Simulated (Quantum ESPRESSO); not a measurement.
# Core-hole calculation of the C K edge in CSO (Cm), part 2 of 4

Aim: the near-edge shape at the C K edge of CSO (Cm), and what the core hole does to it.

Quantum ESPRESSO 7.5; X-ray absorption near-edge structure, plane-wave PAW LDA, one-electron final states by a Lanczos continued fraction.

So far. Step 2 (The field without a hole): The mesh shows a gap of 4.78 eV, so the hole is first treated in a charged cell, without the excited electron. Step 3 (Spectrum without a core hole, C atom 3): Main maxima below 24 eV (height): 0.4 eV (6.22), 3.5 eV (0.76), 8.3 eV (0.88), 12.2 eV (1.01) and 16.4 eV (1.02). A K edge sees empty p states on the absorber.

## (6) The atom with a core hole

Level of this step: all-electron atom with a core hole and its PAW potential, LDA, scalar-relativistic (Quantum ESPRESSO).

The frozen core must hold the hole, so the absorber gets a data set of its own.

File C.lda-n-kjpaw-1sch.ld1.in:

```
&input
   title='C', zed=6., rel=1, iswitch=3, dft='PZ',
   config='1s1 2s2 2p3'
/
&inputp
   file_pseudopw='C.lda-n-kjpaw-1sch.UPF', author='',
   lpaw=.true.,
   pseudotype=3,
   lloc=-1,
   rcloc=0.9,
   which_augfun='PSQ',
   rmatch_augfun_nc=.true.,
   nlcc=.true.,
   new_core_ps=.true.,
   rcore=0.7,
   tm=.true.,
   zval=5,
   lgipaw_reconstruction=.true., use_paw_as_gipaw=.true.
/
4
2S  1  0  2.00  0.00  1.00  1.20  0.0
2S  1  0  0.00  3.00  1.00  1.20  0.0
2P  2  1  3.00  0.00  0.90  1.40  0.0
2P  2  1  0.00  0.05  0.90  1.40  0.0
```

On the command line:

```
$ ld1.x < C.lda-n-kjpaw-1sch.ld1.in > C.lda-n-kjpaw-1sch.ld1.out
```

Output:

```text
     [... banner and references ...]
PAW data will be used for GIPAW calculation
     --------------------------- All-electron run ----------------------------

     C
     scalar relativistic calculation

     atomic number is  6.00
     dft =PZ   lsd =0 sic =0 latt =0  beta=0.20 tr2=1.0E-14
     Exchange-correlation= PZ
                           (   1   1   0   0   0   0   0)
     mesh =1073 r(mesh) = 100.30751 a.u. xmin = -7.00 dx = 0.01250
     1 Ry =  13.60569312 eV, c = 137.03599908

     n l     nl                  e(Ry)          e(Ha)          e(eV)
     1 0     1S 1( 1.00)       -23.2328       -11.6164      -316.0979
     2 0     2S 1( 2.00)        -1.1818        -0.5909       -16.0797
     2 1     2P 1( 3.00)        -0.5717        -0.2859        -7.7784

     final scf error:  6.3E-15 reached in  32 iterations

     Etot =     -53.774043 Ry,     -26.887022 Ha,    -731.633133 eV

     Ekin =      53.372641 Ry,      26.686321 Ha,     726.171780 eV
     Encl =    -128.611913 Ry,     -64.305957 Ha,   -1749.854222 eV
     Eh   =      28.740609 Ry,      14.370304 Ha,     391.035902 eV
     Exc  =      -7.275380 Ry,      -3.637690 Ha,     -98.986593 eV

     normalization and overlap integrals

     s(1S/1S) =  1.000000  <r> =   0.2594  <r2> =    0.0906  r(max) =   0.1688
     s(1S/2S) = -0.000134
     s(2S/2S) =  1.000000  <r> =   1.4319  <r2> =    2.4901  r(max) =   1.1005
     s(2P/2P) =  1.000000  <r> =   1.4619  <r2> =    2.8072  r(max) =   0.9712

     ------------------------ End of All-electron run ------------------------

     --------------------- Generating PAW atomic setup --------------------

      Generating local potential from pseudized AE potential:
      Matching radius rcloc =   0.9000

[...]
(   1   1   0   0   0   0   0)
     mesh =1073 r(mesh) = 100.30751 a.u. xmin = -7.00 dx = 0.01250
     1 Ry =  13.60569312 eV, c = 137.03599908

     n l     nl                  e(Ry)          e(Ha)          e(eV)
[...]
final scf error:  6.3E-15 reached in  32 iterations

     Etot =     -53.774043 Ry,     -26.887022 Ha,    -731.633133 eV

     Ekin =      53.372641 Ry,      26.686321 Ha,     726.171780 eV
     Encl =    -128.611913 Ry,     -64.305957 Ha,   -1749.854222 eV
     Eh   =      28.740609 Ry,      14.370304 Ha,     391.035902 eV
     Exc  =      -7.275380 Ry,      -3.637690 Ha,     -98.986593 eV

     normalization and overlap integrals

     s(1S/1S) =  1.000000  <r> =   0.2594  <r2> =    0.0906  r(max) =   0.1688
     s(1S/2S) = -0.000134
     s(2S/2S) =  1.000000  <r> =   1.4319  <r2> =    2.4901  r(max) =   1.1005
     s(2P/2P) =  1.000000  <r> =   1.4619  <r2> =    2.8072  r(max) =   0.9712

     ------------------------ End of All-electron run ------------------------

     ---------------------- Testing the pseudopotential ----------------------

     C
     scalar relativistic calculation

     atomic number is  6.00   valence charge is  5.00
     dft = SLA  PZ   NOGX NOGC   lsd =0 sic =0 latt =0  beta=0.20 tr2=1.0E-14
     mesh =1073 r(mesh) = 100.30751 xmin = -7.00 dx = 0.01250

     n l     nl             e AE (Ry)        e PS (Ry)    De AE-PS (Ry)
     1 0     2S   1( 2.00)       -1.18184       -1.18185        0.00001
     2 1     2P   1( 3.00)       -0.57170       -0.57171        0.00000

     eps = 2.8E-17  iter =  4

     Etot =     -53.774043 Ry,     -26.887022 Ha,    -731.633133 eV
     Etotps =   -21.421566 Ry,     -10.710783 Ha,    -291.455247 eV

     Ekin =      19.252164 Ry,       9.626082 Ha,     261.939038 eV
     Encl =     -49.305716 Ry,     -24.652858 Ha,    -670.838446 eV
     Ehrt =      15.907365 Ry,       7.953682 Ha,     216.430725 eV
     Ecxc =      -7.275378 Ry,      -3.637689 Ha,     -98.986565 eV
     (Ecc =      -0.299787 Ry,      -0.149894 Ha,      -4.078811 eV)

     ---------------------- End of pseudopotential test ----------------------
```

Wall time 0.85 s (1 MPI rank of Intel Xeon Platinum 8375C at 2.90GHz (Ice Lake), shared host); peak memory 0.12 GiB.

Removing the core electron and adding it to the valence shell costs the free atom 287.2 eV.

## (7) Supercell with FCH, C atom 3

The holes are 5.9 Å apart. The excited electron is left out and a uniform background balances the charge.

File scf.in:

```
&control
   calculation='scf', prefix='x', pseudo_dir='../pp', outdir='tmp', tprnfor=.true.
/
&system
   ibrav=0, nat=9, ntyp=4, nbnd=28
   ecutwfc=47, ecutrho=400
   occupations='fixed'
   tot_charge=1
/
&electrons
   conv_thr=9.0e-08, electron_maxstep=120
   mixing_beta=0.5
/
ATOMIC_SPECIES
S 1.0 S.lda-nl-kjpaw.UPF
O 1.0 O.lda-n-kjpaw.UPF
C0 1.0 C.lda-n-kjpaw-1sch.UPF
C 1.0 C.lda-n-kjpaw.UPF
CELL_PARAMETERS angstrom
  -4.27044200 0.00000000 -4.14162300
  -3.53170600 -3.62786100 4.14162300
  -3.53170600 3.62786100 4.14162300
ATOMIC_POSITIONS crystal
S    0.45937700 0.22894100 0.22894100
S    0.12604367 0.56227433 0.56227433
S    0.79271033 0.89560767 0.89560767
O    0.33202900 0.88422900 0.88422900
O    0.99869567 0.21756233 0.21756233
O    0.66536233 0.55089567 0.55089567
C0   0.53029367 0.88931933 0.88931933
C    0.19696033 0.22265267 0.22265267
C    0.86362700 0.55598600 0.55598600
K_POINTS automatic
3 3 3 0 0 0
```

On the command line:

```
$ OMP_NUM_THREADS=1 mpirun --oversubscribe --bind-to none -np 4 pw.x -nk 4 -in scf.in > scf.out
```

Output:

```text
     [... banner and references ...]
[banner, memory and clock lines left out]
using ibrav=0 with symmetry is DISCOURAGED, use correct ibrav instead

     G-vector sticks info

     bravais-lattice index     =            0
     lattice parameter (alat)  =      11.2418  a.u.
     unit-cell volume          =    1582.2022 (a.u.)^3
     number of atoms/cell      =            9
     number of atomic types    =            4
     number of electrons       =        48.00
     number of Kohn-Sham states=           28
     kinetic-energy cutoff     =      47.0000  Ry
     charge density cutoff     =     400.0000  Ry
     scf convergence threshold =      9.0E-08
     mixing beta               =       0.5000
     number of iterations used =            8  plain     mixing
     Exchange-correlation= SLA  PZ   NOGX NOGC
                           (   1   1   0   0   0   0   0)

     celldm(1)=  11.241840  celldm(2)=   0.000000  celldm(3)=   0.000000
     celldm(4)=   0.000000  celldm(5)=   0.000000  celldm(6)=   0.000000

     crystal axes: (cart. coord. in units of alat)
               a(1) = (  -0.717851   0.000000  -0.696197 )
               a(2) = (  -0.593671  -0.609835   0.696197 )
               a(3) = (  -0.593671   0.609835   0.696197 )

     reciprocal axes: (cart. coord. in units 2 pi/alat)
               b(1) = ( -0.762473  0.000000 -0.650187 )
               b(2) = ( -0.381236 -0.819894  0.393094 )
               b(3) = ( -0.381236  0.819894  0.393094 )

     ../pp/S.lda-nl-kjpaw.UPF
     Pseudo is Projector augmented-wave + core cor, Zval =  6.0
     Shape of augmentation charge: PSQ
     Using radial grid of 1151 points,  4 beta functions with:
                l(1) =   0
[...]
ethr =  1.59E-09,  avg # of iterations =  3.8

[...]
total energy              =    -370.95944504 Ry
     estimated scf accuracy    <       0.00000011 Ry

     iteration # 15     ecut=    47.00 Ry     beta= 0.50
     Davidson diagonalization with overlap
     ethr =  2.20E-10,  avg # of iterations =  5.6

     negative rho (up, down):  1.820E-03 0.000E+00

     End of self-consistent calculation

          k =-0.0000 0.0000 0.0000 (  8627 PWs)   bands (ev):

   -27.1194 -22.4211 -22.2896 -19.0556 -14.7842 -14.5764 -11.6750 -10.0344
   -10.0343  -9.5828  -7.8246  -7.7225  -5.9927  -5.9392  -5.7290  -5.7158
    -5.5471  -5.3860  -4.6013  -4.5819  -1.7742  -1.7352  -1.5746  -1.5513
    -0.8644  -0.8118   2.1016   3.4006

     [... bands of 9 further k-points ...]

     highest occupied, lowest unoccupied level (ev):    -1.5513   -0.8866

!    total energy              =    -370.95944507 Ry
     total all-electron energy =     -3042.153162 Ry
     estimated scf accuracy    <       0.00000002 Ry

     The total energy is the sum of the following terms:
     one-electron contribution =    -139.18340152 Ry
     hartree contribution      =      84.36958211 Ry
     xc contribution           =     -49.82535244 Ry
     ewald contribution        =     -95.27062487 Ry
     one-center paw contrib.   =    -171.04964835 Ry

     convergence has been achieved in  15 iterations

     negative rho (up, down):  1.820E-03 0.000E+00

     Forces acting on atoms (cartesian axes, Ry/au):

     atom    1 type  1   force =    -0.00219894    0.00000000   -0.00126253
     atom    2 type  1   force =    -0.00652775    0.00000000   -0.00448165
     atom    3 type  1   force =     0.10536064   -0.00000000    0.09613388
[...]
atom    8 type  4   force =     0.02609826   -0.00000000    0.02256505
     atom    9 type  4   force =     0.03446371   -0.00000000    0.03050591

     Total force =     0.191140     Total SCF correction =     0.000267

     XML data file, charge density, pseudopotentials, collected wavefunctions
```

Elapsed: 28 s, on 4 MPI ranks; peak memory 0.22 GiB.

Energy with the hole: -41390.602 eV, cores included.

(Continued in part 3 of 4.)

[Banner, clock and machine lines of the logs are left out without a mark of their own.]

[Logs are printed without paths, hosts, clocks, repeated set-up lines and the standing remarks that a program may print on its own settings, such as how far it seeks lower states.]

[Hosts, paths, dates, database ids (printed as entryN), source tags and the programs' standing remarks are cut or masked in the printed files.]

[Lists of maxima count a maximum above −3 eV only where it reaches 4 % of the highest in the window and stands out from its surroundings by 2 % of it (1.5 % where it reaches 55 %); shoulders and weaker maxima are passed over, and of the rest the first, up to two pre-edge ones and the few strongest are named.]
